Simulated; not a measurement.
**Optical response of Sr2GaSbO6**

Aim: the dielectric function of Sr2GaSbO6, and the optical constants that follow from it.

Calculated with an electronic-structure code; DFT, PBE, plane-wave PAW, default files, scalar-relativistic, independent-particle optical response without local fields.

### Step 1. Starting point

It takes space group Fm-3m (No. 225, cubic). The conventional cell has a = 7.977 Å, b = 7.977 Å, c = 7.977 Å, α = 90.00°, β = 90.00°, γ = 90.00°. Nearest to Sb lie 6 O at 1.99 Å. Nearest to Sr lie 12 O at 2.82 Å. Nearest to Ga lie 6 O at 2.00 Å. Nearest to O lie 1 Sb at 1.99 Å and 1 Ga at 2.00 Å and 4 Sr at 2.82 Å. Farther neighbours and most contacts between anions are not listed.

Coordinates:

```cif
data_structure
_symmetry_space_group_name_H-M 'P 1'
_symmetry_Int_Tables_number 1
_cell_length_a 5.6409
_cell_length_b 5.6409
_cell_length_c 5.6409
_cell_angle_alpha 60.000
_cell_angle_beta 60.000
_cell_angle_gamma 60.000
_cell_volume 126.92
loop_
_atom_site_label
_atom_site_type_symbol
_atom_site_fract_x
_atom_site_fract_y
_atom_site_fract_z
_atom_site_occupancy
Sb1 Sb 0.50000 0.50000 0.50000 1
Sr2 Sr 0.75000 0.75000 0.75000 1
Sr3 Sr 0.25000 0.25000 0.25000 1
Ga4 Ga 0.00000 0.00000 0.00000 1
O5 O 0.25011 0.74989 0.74989 1
O6 O 0.25011 0.74989 0.25011 1
O7 O 0.74989 0.25011 0.25011 1
O8 O 0.74989 0.74989 0.25011 1
O9 O 0.25011 0.25011 0.74989 1
O10 O 0.74989 0.25011 0.74989 1
```

### Step 2. Ground state and bands

First the ground state: is it a metal or has it a gap?

This step: DFT, PBE, plane-wave PAW, default files, scalar-relativistic, ground state.

File input.yaml:

```yaml
crystal:
  lattice:
    - [0.0, 3.988719, 3.988719]
    - [3.988719, 0.0, 3.988719]
    - [3.988719, 3.988719, 0.0]
  atoms:
    - { symbol: Sb, position: [0.5, 0.5, 0.5] }
    - { symbol: Sr, position: [0.75, 0.75, 0.75] }
    - { symbol: Sr, position: [0.25, 0.25, 0.25] }
    - { symbol: Ga, position: [0.0, 0.0, 0.0] }
    - { symbol: O, position: [0.250112, 0.749888, 0.749888] }
    - { symbol: O, position: [0.250112, 0.749888, 0.250112] }
    - { symbol: O, position: [0.749888, 0.250112, 0.250112] }
    - { symbol: O, position: [0.749888, 0.749888, 0.250112] }
    - { symbol: O, position: [0.250112, 0.250112, 0.749888] }
    - { symbol: O, position: [0.749888, 0.250112, 0.749888] }
kpoints:
  mp_grid: { grid: [5, 5, 5] }
  band_path:
    path:
      - [[0.0, 0.0, 0.0], [0.5, 0.0, 0.5], [0.5, 0.25, 0.75], [0.375, 0.375, 0.75], [0.0, 0.0, 0.0], [0.5, 0.5, 0.5], [0.625, 0.25, 0.625], [0.5, 0.25, 0.75], [0.5, 0.5, 0.5], [0.375, 0.375, 0.75]]
      - [[0.625, 0.25, 0.625], [0.5, 0.0, 0.5]]
    npoints: 7
scf:
  occupations: { method: fermi_dirac, width: 0.05 }
  n_extra_bands: 14
hamiltonian:
  xc: pbe
  pseudopotentials: { kind: paw }
output:
  forces: true
  stress: true
  populations: true
  write_bands: true
```

Started as:

```
$ dft run input.yaml --threads 4 --pin off --max-ram 8192MiB --backend cpu --events-out ev --progress --plain --runs-dir out
```

Numbers of over 12 decimals in the logs are rounded to 6 here.

What it wrote:

```text
scf.n_extra_bands = 14 over 42 filled bands (N_el = 84.0): the run solves 56 bands
Engine: dft, aarch64-unknown-linux-gnu
Pseudopotentials: kind: paw
Pseudopotential: Sb, paw, valence charge 15, recommended cutoff 420 eV (normal), Sb.paw
Pseudopotential: Sr, paw, valence charge 10, recommended cutoff 420 eV (normal), Sr.paw
Pseudopotential: Ga, paw, valence charge 13, recommended cutoff 420 eV (normal), Ga.paw
Pseudopotential: O, paw, valence charge 6, recommended cutoff 420 eV (normal), O.paw
Functional definition: PBE
  parameter kappa = 0.804
  parameter beta = 0.066725
  exchange = pbe_x(kappa = kappa, mu = beta*pi^2/3)
  correlation = pbe_c(beta = beta)
Crystal: 10 atoms, lattice volume = 126.920 Å³
Basis set: ecut = 420 eV, 2445 PW (Γ), exchange–correlation on 80×80×80 points (8 copies of the dense FFT grid, shifted against one another)
Bands: 56, of which v1, the nominal top of the filled ones, is band 42 counted from 1 (41 counted from 0)
Symmetry: 48 space group operations
Space group: Fm-3m (ITA 225), of the structure as read, at distance tolerance 5.0e-5 Å
k-points: 10 of 125
Non-local potential: Sb, projectors of the file, l = 0: 2, l = 1: 2, l = 2: 2, l = 3: 2
Non-local potential: Sr, projectors of the file, l = 0: 3, l = 1: 2, l = 2: 2
Non-local potential: Ga, projectors of the file, l = 0: 2, l = 1: 2, l = 2: 3, l = 3: 1
Non-local potential: O, projectors of the file, l = 0: 2, l = 1: 2, l = 2: 1
PAW form: soft (Blöchl's): semilocal exchange-correlation on the pseudo side does not see the compensation charge
PAW one-centre angular grid: Sb, 590 points (default); XC on 64 Gauss nodes
PAW one-centre angular grid: Sr, 110 points (default); XC on 64 Gauss nodes
PAW one-centre angular grid: Ga, 590 points (default); XC on 64 Gauss nodes
PAW one-centre angular grid: O, 110 points (default); XC on 64 Gauss nodes
Initial density: superposition of atomic densities (neutral atoms: chi_scale 0, normalization atom), corrected by the library's trained network
Initial wavefunctions: pseudopotential atomic-orbital guess
Functional: x = pbe(κ = 0.804, μ = 0.219515), c = pbe(β = 0.066725)
SCF iter   1: F=—  HF=-20767.373187 eV  |F-HF|=—  |Δ(HF+E_count)|=         —  Δρ=1.24e-3  dr2=1.58e-3  ethr=1.77e-3  ⟨swp⟩=7.8  Hψ=2816  notcnv=0  defer=22
preconditioner: auto → Resta (q_TF=auto, 2.547 Å⁻¹)  ε∞=3.5  [insulator: Δε(μ)=0.768 eV  Ē_g=18.811 eV  σ=0.050 eV  W_gap=1.00  n_scr=26 (ndim 8)  ℏωp=29.5 eV  f_vac=0.001  D(μ)=0.00/eV (n_scr^D=0)  ε∞_Penn≈3.5]
SCF iter   2: F=—  HF=-20767.377680 eV  |F-HF|=—  |Δ(HF+E_count)|=   4.49e-3  Δρ=1.02e-3  dr2=1.62e-3  ethr=1.88e-6  ⟨swp⟩=3.0  Hψ=1167  notcnv=0  defer=42
SCF iter   3: F=—  HF=-20767.377465 eV  |F-HF|=—  |Δ(HF+E_count)|=   2.15e-4  Δρ=4.32e-4  dr2=4.31e-4  ethr=1.88e-6  ⟨swp⟩=2.0  Hψ=645  notcnv=0  defer=42
SCF iter   4: F=—  HF=-20767.377422 eV  |F-HF|=—  |Δ(HF+E_count)|=   4.30e-5  Δρ=2.08e-4  dr2=3.91e-5  ethr=5.13e-7  ⟨swp⟩=2.0  Hψ=887  notcnv=0  defer=42
SCF iter   5: F=—  HF=-20767.377429 eV  |F-HF|=—  |Δ(HF+E_count)|=   6.78e-6  Δρ=5.71e-5  dr2=3.23e-6  ethr=4.65e-8  ⟨swp⟩=2.0  Hψ=884  notcnv=0  defer=42
SCF iter   6: F=—  HF=-20767.377428 eV  |F-HF|=—  |Δ(HF+E_count)|=   1.44e-6  Δρ=2.56e-5  dr2=7.53e-7  ethr=3.85e-9  ⟨swp⟩=2.0  Hψ=726  notcnv=0  defer=42
SCF iter   7: F=—  HF=-20767.377427 eV  |F-HF|=—  |Δ(HF+E_count)|=   2.27e-7  Δρ=8.58e-6  dr2=1.02e-7  ethr=8.97e-10  ⟨swp⟩=2.0  Hψ=705  notcnv=0  defer=42
SCF iter   8: F=-20767.377427 eV  HF=-20767.377427 eV  |F-HF|=1.35e-9  |Δ(HF+E_count)|=   1.96e-8  Δρ=1.84e-6  dr2=3.71e-9  ethr=1.19e-10  ⟨swp⟩=11.4  Hψ=2550  notcnv=0
SCF 1 converged in 8 iterations: F = -20767.377427 eV  dr2 = 3.71e-9
  greatest PAW one-centre occupation: 0.997 electrons in one spin orbital (limit 2), on the Ga atom at site 3 (counted from 0), in its partial waves of l = 2
NSCF: frozen V_eff on 72 k-points
SCF converged after 8 iterations
Free energy (F): -20767.377427 eV
Harris-Foulkes:  -20767.377427 eV  (|F-HF|=1.35e-9)
Internal energy: -20767.377402 eV  (E = F + TS)
E sigma→0 (E₀):  -20767.377415 eV
Entropy (-TS):   -0.000025 eV (-0.003 meV/atom)
Fermi energy:    9.927737 eV
--- Per-component energies (eV) ---
  E_band       = -226.006419
  E_kinetic    = 1872.920149
  E_local      = -6438.618106  (includes V_loc(G=0)·N_el)
  E_nonlocal   = 1498.421118
  E_hartree    = 2563.269515
  E_xc         = -998.364693
  E_vxc        = -1046.463864  (∫ρ·V_xc dr)
  E_paw        = -12924.291190  (= ΣΔE_a)
  E_vpaw       = -1238.815964  (= ΣTr[D̂ρ^β])
  E_aug_tail   = 0.014585  (compensation charges beyond the density's cutoff)
  E_ewald      = -6340.728780
  E_smearing   = -0.000025  (= −TS)
  E_closure    = -0.000000  (closes the sum)
  Σ components = -20767.377427   (vs F -20767.377427, Δ=0.00e0)
--- Forces (eV/Å), atoms counted from 1 ---
  atom   1  Sb     0.00000000     0.00000000    -0.00000000
  atom   2  Sr     0.00000000    -0.00000000    -0.00000000
  atom   3  Sr    -0.00000000    -0.00000000    -0.00000000
  atom   4  Ga     0.00000000    -0.00000000     0.00000000
  atom   5  O      0.01298110    -0.00000000     0.00000000
  atom   6  O      0.00000000    -0.01298110     0.00000000
  atom   7  O     -0.01298110     0.00000000     0.00000000
  atom   8  O     -0.00000000     0.00000000     0.01298110
  atom   9  O      0.00000000     0.00000000    -0.01298110
  atom  10  O      0.00000000     0.01298110     0.00000000
  max |Σ_I F_I| component: 3.47e-18 eV/Å
--- Stress (GPa, compression-positive) ---
       -0.225165       0.000000       0.000000
       -0.000000      -0.225165       0.000000
       -0.000000      -0.000000      -0.225165
  P = ⅓ Tr σ = -0.2252 GPa (-2.252 kbar)
--- Band table (eV; the first three rows and the last of 10) ---
  k-point 0: bands = [... 38 lower, 8.6922, 9.4987, 9.4987, 9.4987, 10.2441, 14.9228, 14.9228, 15.1282, ... 10 higher]
  k-point 1: bands = [... 38 lower, 8.6885, 9.2420, 9.2420, 9.3800, 11.3054, 15.2462, 15.3556, 15.3556, ... 10 higher]
  k-point 2: bands = [... 38 lower, 8.7260, 8.9551, 8.9551, 9.0900, 12.9394, 14.8038, 16.2463, 16.2463, ... 10 higher]
  k-point 9: bands = [... 38 lower, 8.3241, 8.4654, 8.7923, 9.1025, 14.0735, 15.7526, 16.7050, 17.0888, ... 10 higher]
--- Löwdin populations: 10 sites ---
  site symbol       q [e]
     0     Sb     12.8833
     1     Sr      8.1969
     2     Sr      8.1969
     3     Ga     12.2146
     4      O      6.9539
     5      O      6.9539
     6      O      6.9539
     7      O      6.9539
     8      O      6.9539
     9      O      6.9539
  spilling = 0.009341 (of n_electrons = 84.000000)
```

Run time: 12 s. Hardware: 4 threads of Arm Neoverse N1, shared host; peak memory 0.61 GiB.

Reading the cycles: dr2 is the Hartree energy of the density residual (eV), the measure of convergence; HF is the Harris–Foulkes estimate of the energy, which meets the free energy F at convergence.

Read-outs, printed or worked out from the files:

```
free energy                  : -20767.3774 eV
Fermi energy                 : 9.928 eV
gap by band count            : 0.7454 eV
electrons                    : 84
symmetry operations          : 48
pressure                     : -0.2252 GPa
volume                       : 126.9 Å³
gap on the path              : 0.7454 eV
least direct gap on the path : 0.7454 eV
```

There is a gap, 0.75 eV on the path, so no carriers' term is needed. The cell is left with a pressure of -0.2 GPa and forces up to 0.01 eV/Å, as it stands unrelaxed at this level.

Electronic bands along the path, in eV, zero at the Fermi level; v1 is the highest filled band, c1 the lowest empty one:

```tsv
point	v4	v3	v2	v1	c1	c2	c3	c4
Γ	-1.24	-0.43	-0.43	-0.43	0.32	5.00	5.00	5.20
0.43 of the way	-1.38	-0.96	-0.96	-0.46	1.88	5.62	5.66	5.84
X	-1.65	-1.65	-1.52	-0.51	4.26	6.75	6.75	6.92
0.57 of the way	-1.63	-1.54	-1.41	-0.68	4.38	6.28	6.87	7.04
W	-1.61	-1.56	-1.00	-1.00	4.49	5.91	7.08	7.08
0.43 of the way	-1.59	-1.54	-1.19	-0.82	4.43	5.90	6.99	7.13
K	-1.55	-1.51	-1.38	-0.71	4.37	5.85	6.97	6.98
0.57 of the way	-1.17	-0.88	-0.85	-0.60	1.93	5.53	5.67	5.76
Γ	-1.24	-0.43	-0.43	-0.43	0.32	5.00	5.00	5.20
0.57 of the way	-1.23	-0.83	-0.83	-0.66	2.08	5.27	5.79	5.79
L	-1.09	-1.03	-1.03	-0.96	3.50	4.52	6.67	6.67
0.43 of the way	-1.28	-1.23	-1.06	-0.89	3.80	4.90	6.74	6.84
U	-1.55	-1.51	-1.38	-0.71	4.37	5.85	6.97	6.98
0.43 of the way	-1.57	-1.53	-1.26	-0.78	4.41	5.88	6.97	7.11
W	-1.61	-1.56	-1.00	-1.00	4.49	5.91	7.08	7.08
0.43 of the way	-1.43	-1.42	-0.97	-0.97	4.10	5.31	6.89	6.92
L	-1.09	-1.03	-1.03	-0.96	3.50	4.52	6.67	6.67
0.57 of the way	-1.36	-1.36	-1.13	-0.84	3.98	5.14	6.80	6.93
K	-1.55	-1.51	-1.38	-0.71	4.37	5.85	6.97	6.98
jump to U	-1.55	-1.51	-1.38	-0.71	4.37	5.85	6.97	6.98
0.57 of the way	-1.69	-1.63	-1.52	-0.55	4.29	6.68	6.79	6.82
X	-1.65	-1.65	-1.52	-0.51	4.26	6.75	6.75	6.92
```

### Step 3. Spectrum

The spectrum is a sum over vertical transitions between filled and empty bands at the fixed density, so many empty bands are needed.

This step: DFT, PBE, plane-wave PAW, default files, scalar-relativistic, independent-particle optical response without local fields.

input.yaml, the sections that differ from step 2:

```yaml
kpoints:
  mp_grid: { grid: [5, 5, 5] }
scf:
  occupations: { method: fixed }
output:
  optics:
    e_range: [0, 15]
    de: 0.05
    sigma: 0.1
    nscf_kmesh: { grid: [6, 6, 6] }
    bands: { spectra_wanted_up_to: 15 }
# crystal, hamiltonian: as in step 2
```

What it wrote:

```text
[...]
Crystal: 10 atoms, lattice volume = 126.920 Å³
Basis set: ecut = 420 eV, 2445 PW (Γ)
Bands: 52, of which v1, the nominal top of the filled ones, is band 42 counted from 1 (41 counted from 0)
Symmetry: 48 space group operations
[...]
k-points: 10 of 125
[...]
SCF iter   1: F=—  HF=-20767.373988 eV  |F-HF|=—  |Δ(HF+E_count)|=         —  Δρ=1.16e-3  dr2=1.20e-3  ethr=1.77e-3  ⟨swp⟩=5.4  Hψ=2033  notcnv=0  defer=73
[...]
SCF iter  10: F=-20767.377586 eV  HF=-20767.377586 eV  |F-HF|=0.00e0  |Δ(HF+E_count)|=  4.37e-11  Δρ=4.73e-8  dr2=2.75e-12  ethr=1.00e-12  ⟨swp⟩=14.8  Hψ=2605  notcnv=0
SCF 1 converged in 10 iterations: F = -20767.377586 eV  dr2 = 2.75e-12
[...]
NSCF: frozen V_eff on 16 k-points
[...]
output.optics: what the bands over the 91 summed would add to eps1, eps2 and the energy-loss function is held between a lower and an upper bound (8 Lanczos steps). eps1, eps2 and their loss function (loss_summed_bands) are given on every row as the summed bands alone make them. Along an axis, on a row where the two bounds hold the loss function to about 1 % of the greater of itself and 0.5 % of |1/eps|, its cell (loss_completed) is given, with the completed eps1 and eps2 that it is formed of (a cell that is left empty reads nan in the table and null in the record). The two bounds hold it so along every axis on all 301 rows up to 15.000 eV. [rest of the remark cut]
SCF converged after 10 iterations
Free energy (F): -20767.377586 eV
[...]
Internal energy: -20767.377586 eV  (E = F + TS)
E sigma→0 (E₀):  -20767.377586 eV
Fermi energy:    9.498756 eV
[...]
--- Band table (eV; the first three rows and the last of 10) ---
  k-point 0: bands = [... 38 lower, 8.6922, 9.4988, 9.4988, 9.4988, 10.2441, 14.9228, 14.9228, 15.1283, ... 6 higher]
  k-point 1: bands = [... 38 lower, 8.6886, 9.2420, 9.2420, 9.3800, 11.3055, 15.2462, 15.3556, 15.3556, ... 6 higher]
  k-point 2: bands = [... 38 lower, 8.7260, 8.9551, 8.9551, 9.0900, 12.9395, 14.8038, 16.2463, 16.2463, ... 6 higher]
  k-point 9: bands = [... 38 lower, 8.3241, 8.4655, 8.7923, 9.1026, 14.0735, 15.7527, 16.7050, 17.0888, ... 6 higher]
```

It took 82 s on 4 threads; peak memory 1.2 GiB; 4 min of CPU time.

Read-outs, printed or worked out from the files:

| Property | Result |
| --- | --- |
| electronic dielectric constant ε∞, mean over x, y and z (by symmetry where fewer were run) | 4.665 |
| absorption onset, first axis (α over 10⁴ cm⁻¹, or the direct gap if that lies higher) | 1.583 eV |
| main peak of Im epsilon, first axis | 7.659 eV |
| photocurrent from vertical transitions in a film 500 nm thick on a perfect mirror (two passes), AM1.5G, no front reflection, all carriers collected | 26.53 mA/cm² |
| least direct gap on the mesh | 0.7454 eV |
| bands summed | 91 |
| spectra valid up to | 25.10 eV |
| program's estimate of the k-sum error in Im epsilon | 0.1 % |
| electrons in the f-sum | 46.13 |

The Im ε, any direction has structure finer than the step of the table below, so its rows give means over 0.5 eV, whole bins alone (the curve runs from 0 to 15 eV). Peaks (eV: height): 7.65: 6.84, 10.70: 3.40, 12.95: 3.42.

Im ε, any direction against photon energy; means over each step:

```tsv
photon energy (eV)	Im ε, any direction
1.0	2.8e-4
1.5	0.209
2.0	0.863
2.5	0.966
3.0	0.977
3.5	0.989
4.0	1.03
4.5	1.18
5.0	1.08
5.5	1.06
6.0	2.70
6.5	3.05
7.0	3.91
7.5	6.05
8.0	5.74
8.5	4.97
9.0	5.14
9.5	4.20
10.0	2.98
10.5	2.82
11.0	2.57
11.5	2.77
12.0	1.90
12.5	2.26
13.0	3.10
13.5	2.53
14.0	1.79
14.5	1.40
```

The Re ε, any direction by photon energy:

```tsv
photon energy (eV)	Re ε, any direction
0.0	4.66
0.5	4.70
1.0	4.83
1.5	5.33
2.0	5.09
2.5	4.81
3.0	4.70
3.5	4.70
4.0	4.79
4.5	4.94
5.0	4.85
5.5	5.91
6.0	6.26
6.5	5.56
7.0	6.10
7.5	5.46
8.0	2.67
8.5	2.13
9.0	1.74
9.5	0.397
10.0	0.00924
10.5	1.64
11.0	0.720
11.5	0.879
12.0	0.652
12.5	1.79
13.0	0.825
13.5	0.119
14.0	-0.00159
14.5	0.390
15.0	0.859
```

The reflectivity at normal incidence, any direction has structure finer than the step of the table below, so its rows give means over 0.5 eV, whole bins alone (the curve runs from 0 to 15 eV). Peaks (eV: height): 7.65: 29.2, 9.20: 28.6, 10.75: 21.5, 11.75: 19.5, 13.40: 21.5.

The reflectivity at normal incidence, any direction by photon energy; means over each step:

photon energy (eV), reflectivity at normal incidence, any direction (%) and a bar from the least value:
```
      0.5       13.6 ###
      1.0       14.1 ####
      1.5       15.5 #######
      2.0       15.3 #######
      2.5       14.5 #####
      3.0       14.2 ####
      3.5       14.2 ####
      4.0       14.5 #####
      4.5       15.1 ######
      5.0       15.0 ######
      5.5       17.9 ###########
      6.0       20.9 #################
      6.5       20.3 ################
      7.0       22.9 #####################
      7.5       27.5 ##############################
      8.0       26.7 ############################
      8.5       24.5 ########################
      9.0       26.5 ############################
      9.5       26.3 ############################
     10.0       22.4 ####################
     10.5       16.4 #########
     11.0       17.0 ##########
     11.5       17.6 ###########
     12.0       13.2 ###
     12.5       12.0 
     13.0       19.1 ##############
     13.5       21.0 #################
     14.0       17.8 ###########
     14.5       11.9
```

The loss function −Im 1/ε at q → 0, any direction has structure finer than the step of the table below, so its rows give means over 0.5 eV, whole bins alone (the curve runs from 0 to 15 eV). Peaks (eV: height): 10.20: 0.402, 11.95: 0.498, 14.65: 0.700.

Loss function −Im 1/ε at q → 0, any direction against energy loss; means over each step:

```tsv
energy loss (eV)	loss function −Im 1/ε at q → 0, any direction
1.0	1.2e-5
1.5	0.00705
2.0	0.0324
2.5	0.0400
3.0	0.0422
3.5	0.0427
4.0	0.0429
4.5	0.0463
5.0	0.0432
5.5	0.0286
6.0	0.0584
6.5	0.0742
7.0	0.0744
7.5	0.0948
8.0	0.145
8.5	0.170
9.0	0.177
9.5	0.237
10.0	0.339
10.5	0.301
11.0	0.356
11.5	0.328
12.0	0.452
12.5	0.290
13.0	0.289
13.5	0.397
14.0	0.563
14.5	0.653
```

Values under 1 per cm are given as 1. The absorption coefficient, any direction by photon energy:

```tsv
photon energy (eV)	absorption coefficient, any direction (1/cm)
0.0	1
0.5	1
1.0	5.70
1.5	2530
2.0	39584
2.5	55718
3.0	68075
3.5	80327
4.0	94542
4.5	1.2e5
5.0	1.2e5
5.5	98729
6.0	3.3e5
6.5	4.0e5
7.0	5.2e5
7.5	8.9e5
8.0	1.1e6
8.5	1.1e6
9.0	1.3e6
9.5	1.3e6
10.0	1.2e6
10.5	9.7e5
11.0	1.0e6
11.5	1.2e6
12.0	9.6e5
12.5	9.8e5
13.0	1.5e6
13.5	1.5e6
14.0	1.3e6
14.5	1.1e6
15.0	8.7e5
```

At chosen wavelengths:

```tsv
wavelength (nm)	n	k	R (%)	1/α
1550	2.18	0.000	13.8	over 1 mm
800	2.33	0.040	16.0	1.6 µm
633	2.27	0.191	15.4	264 nm
532	2.22	0.215	14.7	196 nm
405	2.18	0.224	14.2	144 nm
308	2.20	0.234	14.5	105 nm
193	2.43	0.618	19.9	25 nm
```

Rows near the edge hang on the gap, which this functional as a rule makes too small, and phonon-assisted absorption is left out.

A polished face would reflect 15 % of daylight and look grey (CIE x = 0.318, y = 0.333 under D65).

The f-sum over the summed bands holds 46.1 of the cell's 84 electrons outside the frozen cores, 48 of which lie in bands more than 12 eV below the Fermi level, whose transitions come at higher energies. Up to 15 eV the strength has a mean oscillator energy of 8.2 eV, and these transitions give 80 % of ε∞ − 1 along x; the rest comes from higher ones.

(Part 1 of 2 ends here.)

[Logs are printed without paths, hosts, clocks, repeated set-up lines and the standing remarks that a program may print on its own settings, such as how far it seeks lower states.]

[Hosts, paths, dates, database ids (printed as entryN), source tags and the programs' standing remarks are cut or masked in the printed files.]
